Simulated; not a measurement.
# MgF2 (P4_2/mnm): K_Mg, q = 0

How does the lattice of MgF2 (P4_2/mnm) respond to K_Mg at charge 0, and which states lie at the filling edge? The model is a cell of 72 host atoms with 1 Mg taken out and 1 K put in.

Program: an electronic-structure code. Level of theory: plane-wave PAW DFT, PBEsol; relaxation and single points of a defect supercell. Results are calculated unless marked as measured.

### 1. The structure

The cell holds 72 atoms: 23 Mg, 48 F and 1 K. Its edges and angles: a = 9.279 Å, b = 9.279 Å, c = 9.191 Å, α = 90.0°, β = 90.0°, γ = 90.0°. It derives from MgF2 (space group P4_2/mnm). Nearest the centre at fractional (0.500, 0.500, 0.667): K68 at 0.00 Å, F15 at 1.99 Å, F71 at 1.99 Å, F28 at 2.00 Å, F54 at 2.00 Å, F34 at 2.00 Å, F48 at 2.00 Å, Mg62 at 3.06 Å.

Coordinates:

```xyz
72
Lattice="9.2787 0.0000 0.0000 0.0000 9.2787 0.0000 0.0000 0.0000 9.1909" Properties=species:S:1:pos:R:3 pbc="T T T"
Mg    2.3197    2.3197    1.5318
Mg    0.0000    0.0000    0.0000
F     3.2315    3.2315    0.0000
F     3.7276    0.9118    1.5318
F     1.4079    1.4079    0.0000
F     0.9118    3.7276    1.5318
Mg    2.3197    2.3197    4.5955
Mg    0.0000    0.0000    3.0636
F     3.2315    3.2315    3.0636
F     3.7276    0.9118    4.5955
F     1.4079    1.4079    3.0636
F     0.9118    3.7276    4.5955
Mg    2.3197    2.3197    7.6591
Mg    0.0000    0.0000    6.1273
F     3.2315    3.2315    6.1273
F     3.7276    0.9118    7.6591
F     1.4079    1.4079    6.1273
F     0.9118    3.7276    7.6591
Mg    2.3197    6.9591    1.5318
Mg    0.0000    4.6394    0.0000
F     3.2315    7.8709    0.0000
F     3.7276    5.5512    1.5318
F     1.4079    6.0472    0.0000
F     0.9118    8.3669    1.5318
Mg    2.3197    6.9591    4.5955
Mg    0.0000    4.6394    3.0636
F     3.2315    7.8709    3.0636
F     3.7276    5.5512    4.5955
F     1.4079    6.0472    3.0636
F     0.9118    8.3669    4.5955
Mg    2.3197    6.9591    7.6591
Mg    0.0000    4.6394    6.1273
F     3.2315    7.8709    6.1273
F     3.7276    5.5512    7.6591
F     1.4079    6.0472    6.1273
F     0.9118    8.3669    7.6591
Mg    6.9591    2.3197    1.5318
Mg    4.6394    0.0000    0.0000
F     7.8709    3.2315    0.0000
F     8.3669    0.9118    1.5318
F     6.0472    1.4079    0.0000
F     5.5512    3.7276    1.5318
Mg    6.9591    2.3197    4.5955
Mg    4.6394    0.0000    3.0636
F     7.8709    3.2315    3.0636
F     8.3669    0.9118    4.5955
F     6.0472    1.4079    3.0636
F     5.5512    3.7276    4.5955
Mg    6.9591    2.3197    7.6591
Mg    4.6394    0.0000    6.1273
F     7.8709    3.2315    6.1273
F     8.3669    0.9118    7.6591
F     6.0472    1.4079    6.1273
F     5.5512    3.7276    7.6591
Mg    6.9591    6.9591    1.5318
Mg    4.6394    4.6394    0.0000
F     7.8709    7.8709    0.0000
F     8.3669    5.5512    1.5318
F     6.0472    6.0472    0.0000
F     5.5512    8.3669    1.5318
Mg    6.9591    6.9591    4.5955
Mg    4.6394    4.6394    3.0636
F     7.8709    7.8709    3.0636
F     8.3669    5.5512    4.5955
F     6.0472    6.0472    3.0636
F     5.5512    8.3669    4.5955
Mg    6.9591    6.9591    7.6591
K     4.6394    4.6394    6.1273
F     7.8709    7.8709    6.1273
F     8.3669    5.5512    7.6591
F     6.0472    6.0472    6.1273
F     5.5512    8.3669    7.6591
```

Known beforehand: the electronic dielectric constant, (2.03, 2.03, 2.06), and the static one, (5.73, 5.73, 4.84), from a response run on this crystal (DFPT, PBEsol) at that run's own cell.

The cell's shortest repeat is 9.2 Å.

The total moment is held at 1 μB.

### 2. Relaxation, PBEsol

Each atom starts 0.05 Å or so off its site in a random direction: a symmetric start keeps its symmetry, and would miss off-centre moves and Jahn–Teller distortions. Forces are taken at one point at (¼, ¼, ¼). The electron count is odd, so at least one spin is unpaired; this run locks the moment at 1 μB.

Input file q0_M1.relax/input.yaml:

```yaml
crystal:
  lattice:
    - [4.63936861, 0.0, 0.0]
    - [0.0, 4.63936861, 0.0]
    - [0.0, 0.0, 3.06364118]
  atoms:
    - { symbol: Mg, position: [0.5, 0.5, 0.5] }
    - { symbol: Mg, position: [0.0, 0.0, 0.0] }
    - { symbol: F, position: [0.69653738, 0.69653738, 0.0] }
    - { symbol: F, position: [0.80346262, 0.19653738, 0.5] }
    - { symbol: F, position: [0.30346262, 0.30346262, 0.0] }
    - { symbol: F, position: [0.19653738, 0.80346262, 0.5] }
  supercell: [2, 2, 3]
  defects: [{ substitution: { at: 67, symbol: K } }]
basis:
  ecutwfc: 420
  xc_grid: 2
hamiltonian:
  xc: pbesol
  pseudopotentials: { kind: paw, paw: { folder: soft_1 }, xc_functional: pbe }
kpoints:
  mp_grid: { grid: [1, 1, 1], shift: [0.25, 0.25, 0.25] }
magnetization:
  spin_polarized: true
  initial_magnetization: 1
  spin_locking: { lock_magnetization: hard }
scf:
  occupations: { method: fixed }
  max_iter: 80
output:
  forces: true
  charged_corrections: { epsilon: [2.03, 2.03, 2.06], static_epsilon: [5.73, 5.73, 4.84] }
relax:
  f_tol: 0.02
  max_steps: 80
  random_displacement: { amplitude: 0.05, seed: 7309 }
checkpoint:
  write: "../q0_M1.relax.run"
  compress: false
  write_wavefunctions: true
  write_every: 100000
```

On the command line:

```console
> dft run input.yaml --threads 4 --pin off --max-ram 15073MiB --backend cpu --events-out ev --progress --plain --runs-dir out
```

Numbers of over 12 decimals in the logs are rounded to 6 here.

The program printed:

```text
[... repeated set-up lines and file paths are left out, and long positions are rounded to six places ...]
Engine: dft, x86_64-unknown-linux-gnu
Pseudopotentials: kind: paw
Pseudopotential: Mg, paw, valence charge 10, recommended cutoff 420 eV (normal), soft_1/Mg.paw
Pseudopotential: F, paw, valence charge 7, recommended cutoff 420 eV (normal), soft_1/F.paw
Pseudopotential: K, paw, valence charge 9, recommended cutoff 420 eV (normal), soft_1/K.paw
Functional definition: PBEsol
  exchange = pbesol_x
  correlation = pbesol_c
Crystal: 72 atoms, lattice volume = 791.292 Å³
Basis set: ecut = 420 eV, 15483 PW (Γ), exchange–correlation on 128×128×128 points (8 copies of the dense FFT grid, shifted against one another)
Bands: 360, of which v1, the nominal top of the filled ones, is band 288 counted from 1 (287 counted from 0)
Symmetry: 1 space group operations
k-points: 1
Non-local potential: Mg, projectors of the file, l = 0: 3, l = 1: 2, l = 2: 1
Non-local potential: F, projectors of the file, l = 0: 2, l = 1: 2, l = 2: 1
Non-local potential: K, projectors of the file, l = 0: 3, l = 1: 2, l = 2: 2
PAW form: soft (Blöchl's): semilocal exchange-correlation on the pseudo side does not see the compensation charge
PAW frozen core: Mg, regenerated for the run's functional, and the local potential with it (the file was generated under x = pbe(κ = 0.804, μ = 0.219515), c = pbe(β = 0.066725))
PAW frozen core: F, regenerated for the run's functional, and the local potential with it (the file was generated under x = pbe(κ = 0.804, μ = 0.219515), c = pbe(β = 0.066725))
PAW frozen core: K, regenerated for the run's functional, and the local potential with it (the file was generated under x = pbe(κ = 0.804, μ = 0.219515), c = pbe(β = 0.066725))
PAW one-centre angular grid: Mg, 110 points (default); XC on 64 Gauss nodes
PAW one-centre angular grid: F, 110 points (default); XC on 64 Gauss nodes
PAW one-centre angular grid: K, 110 points (default); XC on 64 Gauss nodes
Initial density: superposition of atomic densities (chi_scale 0.1, normalization cell, long waves kept (reshape's long-wave potential 0.11 eV rms))
Starting moments: Σ|m| = 1 μB on 72 of 72 sites
Initial wavefunctions: pseudopotential atomic-orbital guess
Functional: x = pbesol(κ = 0.804, μ = 0.123457), c = pbesol(β = 0.046)
SCF iter   1: F=—  HF=-84051.975648 eV  |F-HF|=—  |Δ(HF+E_count)|=         —  Δρ=6.13e-2 (↑5.78e-2 ↓6.13e-2)  dr2=8.34e1  dr2_m=2.14e-1  M=1.000 μB ∫|m|=1.049 μB  β_m=0.30  ethr=3.10e-3  ⟨swp⟩=5.0  Hψ=2130  notcnv=0  defer=138
preconditioner: auto → Resta (q_TF=auto, 2.587 Å⁻¹)  ε∞=3.0  [insulator: Δε(μ)=0.191 eV  Ē_g=18.261 eV  n_scr=250 (ndim 8)  ℏωp=26.0 eV  f_vac=0.003  ε∞_Penn≈3.0]
spin=Collinear: Resta preconditioning applied to the charge; magnetization (m = ρ↑ − ρ↓) channel mixes plain (no charge-response kernel on spin).
SCF iter   2: F=—  HF=-84032.700486 eV  |F-HF|=—  |Δ(HF+E_count)|=    1.93e1  Δρ=3.55e-2 (↑3.35e-2 ↓3.55e-2)  dr2=3.27e1  dr2_m=4.93e-2  M=1.000 μB ∫|m|=1.051 μB  β_m=0.49  ethr=3.10e-3  ⟨swp⟩=2.0  Hψ=1306  notcnv=0  defer=136
SCF iter   3: F=—  HF=-84024.521358 eV  |F-HF|=—  |Δ(HF+E_count)|=    8.18e0  Δρ=2.32e-2 (↑1.19e-2 ↓2.32e-2)  dr2=6.98e0  dr2_m=7.14e-1  M=1.000 μB ∫|m|=1.154 μB  β_m=0.56  ethr=3.10e-3  ⟨swp⟩=3.0  Hψ=1733  notcnv=0  defer=139
SCF iter   4: F=—  HF=-84024.324047 eV  |F-HF|=—  |Δ(HF+E_count)|=   1.97e-1  Δρ=2.27e-2 (↑8.39e-3 ↓2.27e-2)  dr2=5.04e0  dr2_m=6.46e-1  M=1.000 μB ∫|m|=1.141 μB  β_m=0.52  ethr=1.21e-3  ⟨swp⟩=2.0  Hψ=1164  notcnv=0  defer=139
SCF iter   5: F=—  HF=-84023.541682 eV  |F-HF|=—  |Δ(HF+E_count)|=   7.82e-1  Δρ=2.08e-2 (↑4.60e-3 ↓2.08e-2)  dr2=3.36e0  dr2_m=7.37e-1  M=1.000 μB ∫|m|=1.135 μB  β_m=0.54  ethr=8.77e-4  ⟨swp⟩=2.0  Hψ=1061  notcnv=0  defer=140
SCF iter   6: F=—  HF=-84023.568901 eV  |F-HF|=—  |Δ(HF+E_count)|=   2.72e-2  Δρ=1.56e-2 (↑4.38e-3 ↓1.56e-2)  dr2=2.12e0  dr2_m=3.28e-1  M=1.000 μB ∫|m|=1.107 μB  β_m=0.44  ethr=5.85e-4  ⟨swp⟩=2.0  Hψ=1068  notcnv=0  defer=140
SCF iter   7: F=—  HF=-84023.425834 eV  |F-HF|=—  |Δ(HF+E_count)|=   1.43e-1  Δρ=1.77e-2 (↑1.57e-3 ↓1.77e-2)  dr2=2.26e0  dr2_m=5.48e-1  M=1.000 μB ∫|m|=1.116 μB  β_m=0.43  ethr=3.69e-4  ⟨swp⟩=2.0  Hψ=594  notcnv=0  defer=141
SCF iter   8: F=—  HF=-84023.351776 eV  |F-HF|=—  |Δ(HF+E_count)|=   7.41e-2  Δρ=1.42e-2 (↑8.18e-4 ↓1.42e-2)  dr2=1.36e0  dr2_m=3.63e-1  M=1.000 μB ∫|m|=1.100 μB  β_m=0.40  ethr=3.69e-4  ⟨swp⟩=1.0  Hψ=768  notcnv=0  defer=136
SCF iter   9: F=—  HF=-84023.331953 eV  |F-HF|=—  |Δ(HF+E_count)|=   1.98e-2  Δρ=1.26e-2 (↑6.05e-4 ↓1.26e-2)  dr2=1.08e0  dr2_m=2.88e-1  M=1.000 μB ∫|m|=1.090 μB  β_m=0.70  ethr=2.37e-4  ⟨swp⟩=1.0  Hψ=584  notcnv=0  defer=136
SCF iter  10: F=—  HF=-84023.307952 eV  |F-HF|=—  |Δ(HF+E_count)|=   2.40e-2  Δρ=3.18e-3 (↑5.20e-4 ↓3.18e-3)  dr2=5.56e-2  dr2_m=1.87e-2  M=1.000 μB ∫|m|=1.063 μB  β_m=0.82  ethr=1.87e-4  ⟨swp⟩=2.0  Hψ=588  notcnv=0  defer=139
SCF iter  11: F=—  HF=-84023.311288 eV  |F-HF|=—  |Δ(HF+E_count)|=   3.34e-3  Δρ=4.74e-3 (↑5.40e-4 ↓4.74e-3)  dr2=1.63e-1  dr2_m=3.92e-2  M=1.000 μB ∫|m|=1.066 μB  β_m=0.82  ethr=9.66e-6  ⟨swp⟩=2.5  Hψ=1072  notcnv=0  defer=141
SCF iter  12: F=—  HF=-84023.310489 eV  |F-HF|=—  |Δ(HF+E_count)|=   7.98e-4  Δρ=7.70e-3 (↑2.99e-4 ↓7.70e-3)  dr2=4.06e-1  dr2_m=1.06e-1  M=1.000 μB ∫|m|=1.071 μB  β_m=0.60  ethr=9.66e-6  ⟨swp⟩=3.0  Hψ=937  notcnv=0  defer=141  recentre
SCF iter  13: F=—  HF=-84023.306534 eV  |F-HF|=—  |Δ(HF+E_count)|=   3.96e-3  Δρ=3.35e-3 (↑2.41e-4 ↓3.35e-3)  dr2=7.76e-2  dr2_m=2.01e-2  M=1.000 μB ∫|m|=1.066 μB  β_m=0.46  ethr=9.66e-6  ⟨swp⟩=2.0  Hψ=789  notcnv=0  defer=141
SCF iter  14: F=—  HF=-84023.305224 eV  |F-HF|=—  |Δ(HF+E_count)|=   1.31e-3  Δρ=5.56e-4 (↑8.02e-5 ↓5.56e-4)  dr2=1.83e-3  dr2_m=5.60e-4  M=1.000 μB ∫|m|=1.064 μB  β_m=0.53  ethr=9.66e-6  ⟨swp⟩=1.5  Hψ=585  notcnv=0  defer=141
SCF iter  15: F=—  HF=-84023.308583 eV  |F-HF|=—  |Δ(HF+E_count)|=   3.36e-3  Δρ=5.24e-3 (↑5.50e-5 ↓5.24e-3)  dr2=1.86e-1  dr2_m=4.95e-2  M=1.000 μB ∫|m|=1.068 μB  β_m=0.53  ethr=3.19e-7  ⟨swp⟩=2.0  Hψ=1044  notcnv=0  defer=136
SCF iter  16: F=—  HF=-84023.306993 eV  |F-HF|=—  |Δ(HF+E_count)|=   1.59e-3  Δρ=2.15e-4 (↑3.37e-5 ↓2.15e-4)  dr2=2.68e-4  dr2_m=8.10e-5  M=1.000 μB ∫|m|=1.065 μB  β_m=0.52  ethr=3.19e-7  ⟨swp⟩=2.0  Hψ=785  notcnv=0  defer=136
SCF iter  17: F=—  HF=-84023.306991 eV  |F-HF|=—  |Δ(HF+E_count)|=   1.49e-6  Δρ=2.08e-4 (↑1.04e-5 ↓2.08e-4)  dr2=2.86e-4  dr2_m=7.78e-5  M=1.000 μB ∫|m|=1.065 μB  β_m=0.52  ethr=4.65e-8  ⟨swp⟩=2.0  Hψ=826  notcnv=0  defer=136
[...]
SCF iter   7: F=—  HF=-84027.438428 eV  |F-HF|=—  |Δ(HF+E_count)|=   1.18e-5  Δρ=1.28e-4 (↑3.27e-5 ↓1.28e-4)  dr2=1.33e-4  dr2_m=2.49e-5  M=1.000 μB ∫|m|=1.074 μB  β_m=0.24  ethr=6.00e-8  ⟨swp⟩=2.0  Hψ=591  notcnv=0  defer=136
SCF iter   8: F=—  HF=-84027.438422 eV  |F-HF|=—  |Δ(HF+E_count)|=   5.31e-6  Δρ=5.69e-5 (↑1.76e-5 ↓5.69e-5)  dr2=3.45e-5  dr2_m=4.91e-6  M=1.000 μB ∫|m|=1.074 μB  β_m=0.21  ethr=2.32e-8  ⟨swp⟩=2.0  Hψ=745  notcnv=0  defer=136
SCF iter   9: F=—  HF=-84027.440294 eV  |F-HF|=—  |Δ(HF+E_count)|=   1.87e-3  Δρ=1.78e-5 (↑1.33e-5 ↓1.78e-5)  dr2=4.70e-6  dr2_m=3.47e-7  M=1.000 μB ∫|m|=1.074 μB  β_m=0.29  ethr=5.99e-9  ⟨swp⟩=2.0  Hψ=586  notcnv=0  defer=136
SCF iter  10: F=—  HF=-84027.440295 eV  |F-HF|=—  |Δ(HF+E_count)|=   1.13e-6  Δρ=4.39e-5 (↑8.62e-6 ↓4.39e-5)  dr2=1.43e-5  dr2_m=3.45e-6  M=1.000 μB ∫|m|=1.074 μB  β_m=0.26  ethr=8.18e-10  ⟨swp⟩=2.0  Hψ=881  notcnv=0  defer=136  recentre
SCF iter  11: F=—  HF=-84027.440294 eV  |F-HF|=—  |Δ(HF+E_count)|=   6.72e-7  Δρ=1.34e-5 (↑7.48e-6 ↓1.34e-5)  dr2=2.32e-6  dr2_m=2.01e-7  M=1.000 μB ∫|m|=1.074 μB  β_m=0.27  ethr=8.18e-10  ⟨swp⟩=2.0  Hψ=881  notcnv=0  defer=136
SCF iter  12: F=—  HF=-84027.440295 eV  |F-HF|=—  |Δ(HF+E_count)|=   2.28e-7  Δρ=5.81e-6 (↑3.17e-6 ↓5.81e-6)  dr2=4.35e-7  dr2_m=3.67e-8  M=1.000 μB ∫|m|=1.074 μB  β_m=0.32  ethr=4.03e-10  ⟨swp⟩=1.5  Hψ=733  notcnv=0  defer=136
SCF iter  13: F=—  HF=-84027.440295 eV  |F-HF|=—  |Δ(HF+E_count)|=   9.02e-8  Δρ=6.35e-6 (↑1.80e-6 ↓6.35e-6)  dr2=3.85e-7  dr2_m=5.83e-8  M=1.000 μB ∫|m|=1.074 μB  β_m=0.30  ethr=7.57e-11  ⟨swp⟩=2.0  Hψ=884  notcnv=0  defer=136
iter 14 did not close the SCF: its close was put off for a magnetic moment that had not settled (scf_convergence_deferred on its scf_iter line)
SCF iter  14: F=-84027.440295 eV  HF=-84027.440295 eV  |F-HF|=2.87e-8  |Δ(HF+E_count)|=   4.85e-9  Δρ=3.41e-6 (↑1.37e-6 ↓3.41e-6)  dr2=9.24e-8  dr2_m=1.71e-8  M=1.000 μB ∫|m|=1.074 μB  β_m=0.39  ethr=1.74e-11  ⟨swp⟩=2.0  Hψ=1704  notcnv=0
SCF iter  15: F=—  HF=-84027.440295 eV  |F-HF|=—  |Δ(HF+E_count)|=   2.01e-8  Δρ=3.58e-6 (↑7.51e-7 ↓3.58e-6)  dr2=1.20e-7  dr2_m=1.97e-8  M=1.000 μB ∫|m|=1.074 μB  β_m=0.29  ethr=1.61e-11  ⟨swp⟩=2.0  Hψ=881  notcnv=0  defer=136
iter 16 did not close the SCF: its close was put off for a magnetic moment that had not settled (scf_convergence_deferred on its scf_iter line)
SCF iter  16: F=-84027.440295 eV  HF=-84027.440295 eV  |F-HF|=5.57e-9  |Δ(HF+E_count)|=   3.09e-9  Δρ=1.07e-6 (↑3.77e-7 ↓1.07e-6)  dr2=9.67e-9  dr2_m=2.11e-9  M=1.000 μB ∫|m|=1.074 μB  β_m=0.34  ethr=1.61e-11  ⟨swp⟩=2.0  Hψ=1615  notcnv=0
iter 17 did not close the SCF: its close was put off for a magnetic moment that had not settled (scf_convergence_deferred on its scf_iter line)
SCF iter  17: F=-84027.440295 eV  HF=-84027.440295 eV  |F-HF|=5.09e-9  |Δ(HF+E_count)|=  6.98e-10  Δρ=8.08e-7 (↑2.23e-7 ↓8.08e-7)  dr2=6.89e-9  dr2_m=1.04e-9  M=1.000 μB ∫|m|=1.074 μB  β_m=0.27  ethr=1.68e-12  ⟨swp⟩=1.0  Hψ=1319  notcnv=0
SCF iter  18: F=-84027.440295 eV  HF=-84027.440295 eV  |F-HF|=2.18e-10  |Δ(HF+E_count)|=  1.02e-10  Δρ=1.42e-7 (↑1.42e-7 ↓1.42e-7)  dr2=2.79e-10  dr2_m=3.52e-11  M=1.000 μB ∫|m|=1.074 μB  ethr=1.20e-12  ⟨swp⟩=1.0  Hψ=1312  notcnv=0
SCF 7 converged in 18 iterations: F = -84027.440295 eV  dr2 = 2.79e-10
relax step   7: F+E_penalty+E_count = -84027.44029470 eV  Δ(F+E_penalty+E_count) = -1.270e-3 eV  max|allowed force component| = 8.835e-3 eV/Å  Δτ_max = 0.0094 Å  (18 SCF iters, accepted)
NSCF: frozen V_eff on 1 k-points
the band table was solved once a step of the walk had ended and its energy, with any forces and stress, was formed, with the checks that follow a solve (2986 applications of the Hamiltonian). They found nothing against the state; [...]
SCF converged after 18 iterations
Stability checked in part: among states of this total moment the steps that led to this state did not find it unstable. No probe was made; neither looks for a lower state of another moment (fixed_total_moment; see scf.lower_state_search)
Magnetization: 1.0000 μB (288.0000 up, 287.0000 down)
Absolute magnetization: 1.0747 μB (∫|ρ↑−ρ↓|, with the PAW one-centre terms)
Spin contamination: 0.0003 ħ² per cell (⟨S²⟩ above its minimum at these occupations)
Per-site moments (μB) at R_I (Å): [(-0.000172632, 0.817597), (-6.0637992221552265e-5, 0.812992), (0.020989, 0.819277), [... 69 left out ...]
Free energy (F): -84027.440295 eV
Harris-Foulkes:  -84027.440295 eV  (|F-HF|=2.18e-10)
Internal energy: -84027.440295 eV  (E = F + TS)
E sigma→0 (E₀):  -84027.440295 eV
Fermi energy:    2.234978 (↑ 2.187005, ↓ 2.234978) eV
--- Per-component energies (eV) ---
  E_band       = -9583.048284
  E_kinetic    = 11442.588837
  E_local      = -65660.080795  (includes V_loc(G=0)·N_el)
  E_nonlocal   = 8709.578885
  E_hartree    = 23057.835465
  E_xc         = -4417.675833
  E_vxc        = -5697.611992  (∫ρ·V_xc dr)
  E_paw        = -16944.312423  (= ΣΔE_a)
  E_vpaw       = -4493.223154  (= ΣTr[D̂ρ^β])
  E_aug_tail   = 0.029109  (compensation charges beyond the density's cutoff)
  E_ewald      = -40218.902506
  E_core_change = 3.498966  (= ΣΔE_core)
  E_smearing   = -0.000000  (= −TS)
  E_closure    = 0.000000  (closes the sum)
  Σ components = -84027.440295   (vs F -84027.440295, Δ=0.00e0)
--- Forces (eV/Å), atoms counted from 1 ---
  atom   1  Mg    -0.00046685     0.00009907    -0.00063941
  atom   2  Mg     0.00099953     0.00271248    -0.00057075
  [... 12 atoms left out ...]
  atom  15  F     -0.00576878     0.00310537     0.00134298
  [... 12 atoms left out ...]
  atom  28  F     -0.00068514     0.00205915     0.00060540
  [... 5 atoms left out ...]
  atom  34  F      0.00002582     0.00236550    -0.00086514
  atom  35  F     -0.00096685     0.00145441    -0.00002566
  [... 12 atoms left out ...]
  atom  48  F     -0.00159258    -0.00041515     0.00030812
  [... 5 atoms left out ...]
  atom  54  F     -0.00059441    -0.00012332    -0.00032481
  [... 1 atom left out ...]
  atom  56  Mg    -0.00024998     0.00005881     0.00740242
  [... 5 atoms left out ...]
  atom  62  Mg     0.00092932    -0.00153293    -0.00741798
  [... 5 atoms left out ...]
  atom  68  K      0.00085897    -0.00090547     0.00090841
  [... 2 atoms left out ...]
  atom  71  F      0.00432390    -0.00227021    -0.00161764
  [... 1 atom left out ...]
  max |Σ_I F_I| component: 5.13e-6 eV/Å
--- Band table (eV) ---
  k-point 0 ↑: bands = ["-68.2855", "-68.2810", "-68.2005", "-68.2003", [... 352 left out ...] "17.9361", "17.9604", "17.9988", "18.0277"]
  k-point 0 ↓: bands = ["-68.2856", "-68.2811", "-68.2007", "-68.2005", [... 352 left out ...] "17.9427", "17.9662", "18.0100", "18.0352"]
--- Relaxed structure (7 steps of the walk, 7 accepted, 0 SCFs on fresh bases) ---
  F+E_penalty+E_count = -84027.44029470 eV   max|allowed force component| = 8.835e-3 eV/Å
  atoms:
    - { symbol: Mg, position: [0.250573, 0.250106, 0.166796] }
    - { symbol: Mg, position: [-0.000243, -0.000540, 0.002164] }
    [... 12 atoms left out ...]
    - { symbol: F, position: [0.329387, 0.323314, 0.667014] }
    [... 12 atoms left out ...]
    - { symbol: F, position: [0.385835, 0.608885, 0.462532] }
    [... 5 atoms left out ...]
    - { symbol: F, position: [0.388964, 0.611986, 0.871586] }
    - { symbol: F, position: [0.153313, 0.650949, 0.667252] }
    [... 12 atoms left out ...]
    - { symbol: F, position: [0.610431, 0.387478, 0.463399] }
    [... 5 atoms left out ...]
    - { symbol: F, position: [0.613407, 0.390453, 0.870718] }
    [... 1 atom left out ...]
    - { symbol: Mg, position: [0.500135, 0.499663, 0.006164] }
    [... 5 atoms left out ...]
    - { symbol: Mg, position: [0.499680, 0.499255, 0.327962] }
    [... 5 atoms left out ...]
    - { symbol: K, position: [0.498966, 0.500356, 0.667046] }
    [... 2 atoms left out ...]
    - { symbol: F, position: [0.671523, 0.674464, 0.667124] }
    [... 1 atom left out ...]
```

Wall time 5.7 min (4 threads of AMD EPYC 7R13 (Zen 3), shared host); peak memory 3.2 GiB; 22 min of CPU time.

Relaxation path:

```csv
step,energy less that of the first step (eV),largest force component (eV/Å)
1,0.0000,3.5075
2,-2.6572,1.6832
3,-4.0235,0.3670
4,-4.0972,0.1537
5,-4.1172,0.1266
6,-4.1320,0.0353
7,-4.1333,0.0088
```

The atoms that moved most (Å, from the sites as typed, ahead of the random displacement, the mean shift of all atoms taken out):

```csv
atom,dx,dy,dz,length
F28,-0.146,0.103,-0.348,0.391
F34,-0.117,0.132,0.348,0.390
F54,0.142,-0.100,0.340,0.382
F48,0.114,-0.128,-0.340,0.381
F15,-0.174,-0.227,0.000,0.286
F71,0.185,0.215,0.001,0.284
F29,-0.090,0.062,-0.028,0.113
F23,-0.088,0.064,0.029,0.112
```

The largest force component ends at 0.0088 eV/Å, within the tolerance of 0.02 eV/Å. The energy fell by 4.13 eV, counted from the randomly displaced start.

Neighbours of K68 at the end:

```csv
atom,distance (Å)
F71,2.275
F15,2.275
F34,2.377
F28,2.377
F48,2.381
F54,2.382
Mg62,3.117
Mg56,3.117
```

[end of part 1 of 2]

[Logs are printed without paths, hosts, clocks, repeated set-up lines and the standing remarks that a program may print on its own settings, such as how far it seeks lower states.]

[Hosts, paths, dates, database ids (printed as entryN), source tags and the programs' standing remarks are cut or masked in the printed files.]

[A defect's name tells the site on which it was built; relaxed atoms can leave that site.]

[For some hosts the program warned that the k-mesh of the response run may be too coarse for force constants and the static dielectric constant; such warnings are not shown here.]
